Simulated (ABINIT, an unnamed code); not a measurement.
**A GW chain in ABINIT: PbI2 (P-3m1)**

How does a plane-wave GW calculation on PbI2 (P-3m1) run from the first input to the gap?

Method: PBE and many-body steps on it, plane waves, in ABINIT 10.8.3.

## 1. Set-up

Symmetry: P-3m1, No. 164, trigonal system. The conventional cell has a = 4.555 Å, b = 4.555 Å, c = 6.977 Å, α = 90.00°, β = 90.00°, γ = 120.00°. Pb has 6 I at 3.21 Å nearest. Nearest to I lie 3 Pb at 3.21 Å. Farther neighbours and most contacts between anions are not listed.

The cell and positions come from the Crystallography Open Database and are kept as given unless a step says otherwise. Spin-orbit coupling is left out unless a step names it.

## 2. Ground state

This step: ABINIT 10.8.3; DFT, PBE, plane waves, norm-conserving pseudopotentials.

The ground-state density comes first.

File run.abi:

```
acell 3*1.0 Angstrom
rprim 
  4.554999999978 0.000000000005 0.000000000000
  -2.277499999993 3.944745714217 0.000000000000
  0.000000000000 0.000000000000 6.977000000000
ntypat 2
znucl 82 53
natom 3
typat 1 2 2
xred 
  0.000000000000 0.000000000000 0.000000000000
  0.333333333333 0.666666666667 0.265000000000
  0.666666666667 0.333333333333 0.735000000000
pp_dirpath "pseudos"
pseudos "Pb.upf, I.upf"
ecut 34
ngkpt 6 6 4
nshiftk 1
shiftk 0 0 0
kptopt 1
chksymbreak 0
nband 41
occopt 1
tolvrs 1e-10
nstep 60
prtwf 0
optforces 0
optstress 0
indata_prefix "in"
outdata_prefix "out"
tmpdata_prefix "tmp"
```

On the command line:

```console
OMP_NUM_THREADS=1 mpirun -n 4 abinit run.abi > log
```

Numbers of over 12 decimals in the logs are rounded to 6 here.

The program printed:

```text
.Version 10.8.3 of ABINIT. v10.8.2 released Aug 2026.

 Symmetries : space group P-3 m 1 (#164); Bravais hP (primitive hexag.)
================================================================================
 Values of the parameters that define the memory need of the present run
     intxc =       0    ionmov =       0      iscf =       7    lmnmax =       8
     lnmax =       8     mgfft =      72  mpssoang =       4    mqgrid =    3461
     natom =       3  nloc_mem =       1    nspden =       1   nspinor =       1
    nsppol =       1      nsym =      12    n1xccc =    2501    ntypat =       2
    occopt =       1   xclevel =       2
-    mband =          41        mffmem =           1         mkmem =           6
       mpw =        8025          nfft =      165888          nkpt =          24
================================================================================
  Rough estimation (10% accuracy) of disk space for files :
================================================================================

--------------------------------------------------------------------------------
------------- Echo of variables that govern the present computation ------------
--------------------------------------------------------------------------------
 -outvars: echo values of preprocessed input variables --------
            acell      1.8897261259E+00  1.8897261259E+00  1.8897261259E+00 Bohr

      chksymbreak           0
             ecut      3.40000000E+01 Hartree
-          fftalg         312

              ixc     -101130
              kpt      0.00000000E+00  0.00000000E+00  0.00000000E+00
                       1.66666667E-01  0.00000000E+00  0.00000000E+00
                       3.33333333E-01  0.00000000E+00  0.00000000E+00
                       5.00000000E-01  0.00000000E+00  0.00000000E+00
                       1.66666667E-01  1.66666667E-01  0.00000000E+00
                       3.33333333E-01  1.66666667E-01  0.00000000E+00
                       3.33333333E-01  3.33333333E-01  0.00000000E+00
                       0.00000000E+00  0.00000000E+00  2.50000000E-01
                       1.66666667E-01  0.00000000E+00  2.50000000E-01
   [... 13 further rows ...]
                       3.33333333E-01  1.66666667E-01  5.00000000E-01
                       3.33333333E-01  3.33333333E-01  5.00000000E-01
         kptrlatt        6    0    0      0    6    0      0    0    4
          kptrlen      5.16462150E+01
P           mkmem           6
            natom           3
            nband          41
            ngfft          48      48      72
             nkpt          24
            nstep          60
             nsym          12
           ntypat           2
              occ      2.000000  2.000000  2.000000  2.000000  2.000000  2.000000
                       2.000000  2.000000  2.000000  2.000000  2.000000  2.000000
                       2.000000  2.000000  2.000000  2.000000  2.000000  2.000000
                       2.000000  2.000000  2.000000  2.000000  2.000000  2.000000
                       2.000000  2.000000  2.000000  2.000000  2.000000  2.000000
                       2.000000  2.000000  2.000000  2.000000  2.000000  2.000000
                       0.000000  0.000000  0.000000  0.000000  0.000000
        optforces           0
        optstress           0
            prtwf           0
            rprim      4.5550000000E+00  5.0000000000E-12  0.0000000000E+00
[...]
spgroup         164

           tolvrs      1.00000000E-10

             xred      0.0000000000E+00  0.0000000000E+00  0.0000000000E+00
[...]
znucl       82.00000   53.00000

================================================================================

 chkinp: Checking input parameters for consistency.

================================================================================
== DATASET  1 ==================================================================
-   mpi_nproc: 4, omp_nthreads: 1 (-1 if OMP is not activated)

--- !DatasetInfo
iteration_state: {dtset: 1, }
dimensions: {natom: 3, nkpt: 24, mband: 41, nsppol: 1, nspinor: 1, nspden: 1, mpw: 8025, }
cutoff_energies: {ecut:  34.0, pawecutdg:  -1.0, }
electrons: {nelect:   7.20000000E+01, charge:   0.00000000E+00, occopt:   1.00000000E+00, tsmear:   1.00000000E-02, }

 Real(R)+Recip(G) space primitive vectors, cartesian coordinates (Bohr,Bohr^-1):
 R(1)=  8.6077025  0.0000000  0.0000000  G(1)=  0.1161750  0.0670737  0.0000000
 R(2)= -4.3038513  7.4544890  0.0000000  G(2)=  0.0000000  0.1341474  0.0000000
 R(3)=  0.0000000  0.0000000 13.1846192  G(3)=  0.0000000  0.0000000  0.0758460
 Unit cell volume ucvol=  8.4600459E+02 bohr^3
 Angles (23,13,12)=  9.00000000E+01  9.00000000E+01  1.20000000E+02 degrees

 getcut: wavevector=  0.0000  0.0000  0.0000  ngfft=  48  48  72
         ecut(hartree)=     34.000   => boxcut(ratio)=   2.08046

--- Pseudopotential description ------------------------------------------------
- Pb Generated using ONCVPSP code by D. R. Hamann
- 82.00000  22.00000  220131                  znucl, zion, pspdat
12 -101130 3 -1 1692                          pspcod,pspxc,lmax,lloc,mmax
     nproj     2     2     2     1
  pspatm : epsatm=   27.21822286
         --- l  ekb(1:nproj) -->
[...]
3    9.337611
 pspatm: atomic psp has been read  and splines computed

- I Generated using ONCVPSP code by D. R. Hamann
- 53.00000  25.00000  220131                  znucl, zion, pspdat
12 -101130 3 -1 1188                          pspcod,pspxc,lmax,lloc,mmax
     nproj     2     2     2     2
  pspatm : epsatm=   25.72445091
         --- l  ekb(1:nproj) -->
[...]
pspatm: atomic psp has been read  and splines computed

   5.66403298E+03                                ecore*ucvol(ha*bohr**3)
--------------------------------------------------------------------------------

_setup2: Arith. and geom. avg. npw (full set) are    8011.590    8011.586

================================================================================

--- !BeginCycle
iteration_state: {dtset: 1, }
solver: {iscf: 7, nstep: 60, nline: 4, wfoptalg: 0, }
tolerances: {tolvrs: 1.00E-10, }

     iter   Etot(hartree)      deltaE(h)  residm     vres2
 ETOT  1  -833.00231856157    -8.330E+02 1.084E+00 4.338E+02
 ETOT  2  -834.90180338063    -1.899E+00 7.595E-03 1.570E+01
 ETOT  3  -834.90477335230    -2.970E-03 1.826E-03 1.889E+00
 ETOT  4  -834.90510769772    -3.343E-04 5.393E-04 7.456E-01
 ETOT  5  -834.90522644409    -1.187E-04 1.639E-04 5.056E-02
 ETOT  6  -834.90522750166    -1.058E-06 8.121E-05 1.116E-02
 ETOT  7  -834.90522780638    -3.047E-07 5.874E-05 1.444E-03
 ETOT  8  -834.90522786029    -5.390E-08 5.852E-05 1.659E-04
 ETOT  9  -834.90522786888    -8.592E-09 3.703E-05 1.415E-05
 ETOT 10  -834.90522786934    -4.583E-10 3.353E-05 2.709E-07
 ETOT 11  -834.90522786941    -7.310E-11 1.973E-05 3.194E-09
 ETOT 12  -834.90522786937     3.524E-11 1.704E-05 1.802E-10
 ETOT 13  -834.90522786940    -3.058E-11 9.652E-06 1.943E-11

 At SCF step   13       vres2   =  1.94E-11 < tolvrs=  1.00E-10 =>converged.

--- !ResultsGS
iteration_state: {dtset: 1, }
comment   : Summary of ground state results
lattice_vectors:
- [  8.6077025,   0.0000000,   0.0000000, ]
- [ -4.3038513,   7.4544890,   0.0000000, ]
- [  0.0000000,   0.0000000,  13.1846192, ]
lattice_lengths: [   8.60770,    8.60770,   13.18462, ]
lattice_angles: [ 90.000,  90.000, 120.000, ] # degrees, (23, 13, 12)
lattice_volume:   8.4600459E+02
convergence: {deltae: -3.058E-11, res2:  1.943E-11, residm:  9.652E-06, diffor:  0.000E+00, }
etotal    :  -8.34905228E+02
entropy   :   0.00000000E+00
fermie    :   1.45798531E-01
cartesian_stress_tensor: null
pressure_GPa: null
xred      :
- [  0.0000E+00,   0.0000E+00,   0.0000E+00, Pb]
- [  3.3333E-01,   6.6667E-01,   2.6500E-01,  I]
- [  6.6667E-01,   3.3333E-01,   7.3500E-01,  I]
cartesian_forces: null
force_length_stats: {min: null, max: null, mean: null, }

 Integrated electronic density in atomic spheres:
 ------------------------------------------------
 Atom  Sphere_radius  Integrated_density
[...]
2        2.00000         20.72750398
    3        2.00000         20.72750398
================================================================================

 ----iterations are completed or convergence reached----

 Mean square residual over all n,k,spin=   10.894E-09; max=  96.516E-07
 reduced coordinates (array xred) for    3 atoms
       0.000000000000      0.000000000000      0.000000000000
       0.333333333333      0.666666666667      0.265000000000
       0.666666666667      0.333333333333      0.735000000000
 rms dE/dt=  0.0000E+00; max dE/dt=  0.0000E+00; dE/dt below (all hartree)
    1       0.000000000000      0.000000000000      0.000000000000
    2       0.000000000000      0.000000000000      0.000000000000
    3       0.000000000000      0.000000000000      0.000000000000

 cartesian coordinates (angstrom) at end:
    1      0.000000     0.000000     0.000000
    2     -2.67e-12     2.629830     1.848905
    3      2.277500     1.314915     5.128095
 length scales=  1.889726125908  1.889726125908  1.889726125908 bohr
              =  1.000000000000  1.000000000000  1.000000000000 angstroms
 prteigrs : about to open file out_EIG
 Fermi (or HOMO) energy (hartree) =   0.14580   Average Vxc (hartree)=  -0.31568
 Eigenvalues (hartree) for nkpt=  24  k points:
 kpt#   1, nband= 41, wtk=  0.00694, kpt=  0.0000  0.0000  0.0000 (reduced coord)
  -6.29119   -6.29116   -4.96319   -4.33282   -4.33278   -4.33273   -4.33273   -4.33269
  -4.33269   -2.82048   -2.82039   -2.82039   -1.46200   -1.46197   -1.46197   -1.46101
  -1.46101   -1.46050   -1.46050   -1.45974   -1.45942   -1.45942   -0.44660   -0.44660
  -0.44607   -0.44579   -0.44579   -0.30393   -0.27673   -0.10752    0.10351    0.10819
   0.10819    0.11148    0.11148    0.11960    0.23688    0.26993    0.26993    0.38184
   0.42292
 prteigrs : prtvol=0 or 1, do not print more k-points.

--- !EnergyTerms
iteration_state     : {dtset: 1, }
comment             : Components of total free energy in Hartree
kinetic             :  2.68710000128327E+02
hartree             :  3.12403823577432E+02
xc                  : -1.13202784043241E+02
Ewald energy        : -3.64183929011416E+02
psp_core            :  6.69503811814990E+00
local_psp           : -9.46646665652704E+02
non_local_psp       :  1.31928901404713E+00
total_energy        : -8.34905227869405E+02
total_energy_eV     : -2.27189286343432E+04
band_energy         : -1.37959483645717E+02

== END DATASET(S) ==============================================================
================================================================================

 -outvars: echo values of variables after computation  --------
           etotal     -8.3490522787E+02
            nband          41
             nkpt          24
          spgroup         164
 [... the other variables as echoed above ...]

 Calculation completed.
```

Wall time 2.2 min (4 MPI ranks of Intel Xeon 6975P-C (Granite Rapids), shared host); peak memory 0.55 GiB.

Numbers from this step:

```
total energy               : -22718.9286 eV
gap                        : 2.233 eV
k of the valence top       : 0, 0, 0.5
k of the conduction bottom : 0, 0, 0.5
least direct gap           : 2.233 eV
```

The gap is direct, at (0.000, 0.000, 0.500).

(Continued in part 2 of 3.)

[Paths, hosts, dates, memory and timing lines, banners, echoed tables and standing remarks are left out of the program output.]

[Logs are printed without paths, hosts, clocks, repeated set-up lines and the standing remarks that a program may print on its own settings, such as how far it seeks lower states.]

[Runs of the session that timed out or met a known fault of the program may be left out.]

[Hosts, paths, dates, database ids (printed as entryN), source tags and the programs' standing remarks are cut or masked in the printed files.]

[G0W0 gaps are taken among the corrected bands and points alone; a level outside them can change the order at an edge.]

[Where the unnamed code stands beside ABINIT at settings called matched, ABINIT's density can come from a denser mesh and the files from another edition; pairs whose starting gaps differed by over 0.03 eV were left out, so agreement reads better than it is.]
